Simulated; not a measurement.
## EuZn2As2: parallel and opposed starts

Wanted: the moments of EuZn2As2 and the energy of each order that was tried.

Main program and level: unnamed code; PBE with U = 6 eV on Eu f; plane-wave spin-polarised DFT, collinear, PAW, self-consistent single point; PAW set soft_1.

**What experiment says.**

For EuZn2As2, trigonal (single crystal from Sn flux, 2 K), “Canted antiferromagnetic order in EuZn2As2 single crystals” (2022, pmc:9427830) gives, by VSM magnetization: moment (saturation moment per Eu) 7 μB [field-saturated moment, given as a rounded value matching the Eu2+ expectation].

This is a report of a sequence of runs, with most program output left out.

### 1. Set-up

Symmetry: P-3m1, No. 164, trigonal system. The conventional cell has a = 4.207 Å, b = 4.207 Å, c = 7.088 Å, α = 90.00°, β = 90.00°, γ = 120.00°. Nearest to Eu lie 6 As at 3.08 Å. Nearest to Zn lie 4 As at 2.53 to 2.59 Å. Nearest to As lie 4 Zn at 2.53 to 2.59 Å and 3 Eu at 3.08 Å. Farther neighbours are not listed.

As a file:

```cif
data_structure
_symmetry_space_group_name_H-M 'P 1'
_symmetry_Int_Tables_number 1
_cell_length_a 4.2070
_cell_length_b 4.2070
_cell_length_c 7.0876
_cell_angle_alpha 90.000
_cell_angle_beta 90.000
_cell_angle_gamma 120.000
_cell_volume 108.64
loop_
_atom_site_label
_atom_site_type_symbol
_atom_site_fract_x
_atom_site_fract_y
_atom_site_fract_z
_atom_site_occupancy
Eu1 Eu 0.00000 0.00000 0.00000 1
Zn2 Zn 0.66667 0.33333 0.36751 1
Zn3 Zn 0.33333 0.66667 0.63249 1
As4 As 0.66667 0.33333 0.73305 1
As5 As 0.33333 0.66667 0.26695 1
```

### 2. Order 1, typed as ferro +

The density is converged from the given moments; the state reached depends on that start.

All moments start parallel, the simplest order.

The input, input.yaml:

```yaml
crystal:
  lattice:
    - [4.2070070711, 0.0, 0.0]
    - [-2.1035035355, 3.6433749974, 0.0]
    - [0.0, 0.0, 7.0875974526]
  atoms:
    - { symbol: Eu, position: [0.0, 0.0, 0.0], spin: 7.0 }
    - { symbol: Zn, position: [0.66666667, 0.33333333, 0.36750673] }
    - { symbol: Zn, position: [0.33333333, 0.66666667, 0.63249327] }
    - { symbol: As, position: [0.66666667, 0.33333333, 0.73305313] }
    - { symbol: As, position: [0.33333333, 0.66666667, 0.26694687] }
magnetization:
  spin_polarized: true
kpoints:
  mp_grid: { grid: [8, 8, 8] }
hamiltonian:
  xc: pbe
  hubbard:
    sites: [{ species: Eu, l: f, u_eff: 6.0 }]
    projectors: ortho-atomic
  pseudopotentials: { kind: paw, paw: { folder: soft_1 } }
scf:
  occupations: { method: fermi_dirac, width: 0.05 }
  lower_state_search: "off"
checkpoint:
  write: ground.run
  compress: false
  write_wavefunctions: false
  write_every: 100000
```

Launch:

```console
$ dft run input.yaml --threads 4 --pin off --max-ram 8192MiB --backend cpu --events-out ev --progress --plain --runs-dir out
```

Run time: 31 s. Hardware: 4 threads of Arm Neoverse N1, shared host; peak memory 0.86 GiB.

Site moment by atom:

| atom | site moment (μB) |
| --- | --- |
| Eu1 | 6.89 |
| Zn2 | -0.01 |
| Zn3 | -0.01 |
| As4 | -0.03 |
| As5 | -0.03 |

The run ends ferromagnetic, with moments up to 6.89 μB.

### 3. Run 2 (antiferro q=(0,1/2,0) +−)

Wavevectors q are in fractions of the reciprocal vectors of the first cell as typed.

Opposed moments come next; the k mesh has the same density, so that energies compare.

The cell is doubled to 10 atoms to hold this order.

input.yaml, the sections that differ from step 2:

```yaml
crystal:
  lattice:
    - [4.2070070711, 0.0, 0.0]
    - [-4.207007071, 7.2867499948, 0.0]
    - [0.0, 0.0, 7.0875974526]
  atoms:
    - { symbol: Eu, position: [0.0, 0.0, 0.0], spin: 7.0 }
    - { symbol: Eu, position: [0.0, 0.5, 0.0], spin: -7.0 }
    - { symbol: Zn, position: [0.66666667, 0.166666665, 0.36750673] }
    - { symbol: Zn, position: [0.66666667, 0.666666665, 0.36750673] }
    - { symbol: Zn, position: [0.33333333, 0.333333335, 0.63249327] }
    - { symbol: Zn, position: [0.33333333, 0.833333335, 0.63249327] }
    - { symbol: As, position: [0.66666667, 0.166666665, 0.73305313] }
    - { symbol: As, position: [0.66666667, 0.666666665, 0.73305313] }
    - { symbol: As, position: [0.33333333, 0.333333335, 0.26694687] }
    - { symbol: As, position: [0.33333333, 0.833333335, 0.26694687] }
kpoints:
  mp_grid: { grid: [8, 4, 8] }
# magnetization, hamiltonian, scf, checkpoint: as in step 2
```

Run time: 77 s. Hardware: 4 threads; peak memory 2.7 GiB; 5.1 min of CPU time.

Site moment by atom:

| atom | site moment (μB) |
| --- | --- |
| Eu1 | 6.89 |
| Eu2 | -6.89 |
| Zn3 | 0.00 |
| Zn4 | 0.00 |
| Zn5 | 0.00 |
| Zn6 | 0.00 |
| As7 | 0.00 |
| As8 | 0.00 |
| As9 | 0.00 |
| As10 | 0.00 |

The run ends antiferromagnetic, with moments up to 6.89 μB, 0.768 meV an atom above the first run in free energy.

### 4. Energies of the orders

Lowest of the starts tried; no proof of the ground state. Ranking, by row:

| typed order | final state | order kept | energy over the lowest (meV an atom) | energy (meV a magnetic atom) | largest moment (μB) | net moment (μB a cell) | atoms |
| --- | --- | --- | --- | --- | --- | --- | --- |
| ferro + | ferromagnetic | yes | 0 | 0 | 6.892 | 6.995 | 5 |
| antiferro q=(0,1/2,0) +- | antiferromagnetic | yes | 0.768 | 3.84 | 6.893 | 0 | 10 |

### 5. Outcome

* lowest state found: ferromagnetic (typed ferro +)
* largest site moment in that state: 6.89 μB
* net moment a cell in that state: 6.99 μB
* next state: antiferromagnetic, 3.84 meV a magnetic atom higher

Of the runs that finished, the ferromagnetic state from the start «ferro +» lies lowest, with moments up to 6.89 μB, 3.8 meV a magnetic atom below the next, an antiferromagnetic state. The moments on Eu change by no more than 1 % between the orders, so they keep their size. A coupling run on the lowest state with moments reads a negative rotation (-0.64 meV a cell at q = (0.00, 0.00, -0.50) of its cell, a point of a coarse mesh), so another order, collinear or not, may lie lower; for orders in the ranking the self-consistent energies outweigh this reading.

To bear in mind: Only 2 distinct collinear end states were compared; further patterns, canted and longer-period orders are not in the ranking. Computed site moments are spin alone, and a bulk measurement is set against the net moment of the parallel state; measured ones hold the orbital part as well. The cell is a computed entry of a database, at its computed volume; whether it is the phase that this substance takes at low temperature was not checked, so the results belong to this structure alone. The program's own search for lower states was off in the run that this rests on. The 4f shell is half filled, so it carries no orbital moment to first order.

Comparison with the measured values:

| quantity | measured | PBE with U = 6 eV on Eu f |
| --- | --- | --- |
| moment (net of the parallel state, a Eu) (μB) | 7 | 6.99 (-0.1 %) |

Measured values from pmc:9427830 (2022).

Verdict: The moment is off by -0.1 %. No cell relaxation is part of this session.

[Logs and program files are shortened in this print: banners, set-up blocks, solver, clock and traceback lines can be left out without a mark of their own.]

[Logs are printed without paths, hosts, clocks, repeated set-up lines and the standing remarks that a program may print on its own settings, such as how far it seeks lower states.]

[Hosts, paths, dates, database ids (printed as entryN), source tags and the programs' standing remarks are cut or masked in the printed files.]

[Where a cell is said to come from a database of computed structures, the database is the Materials Project.]
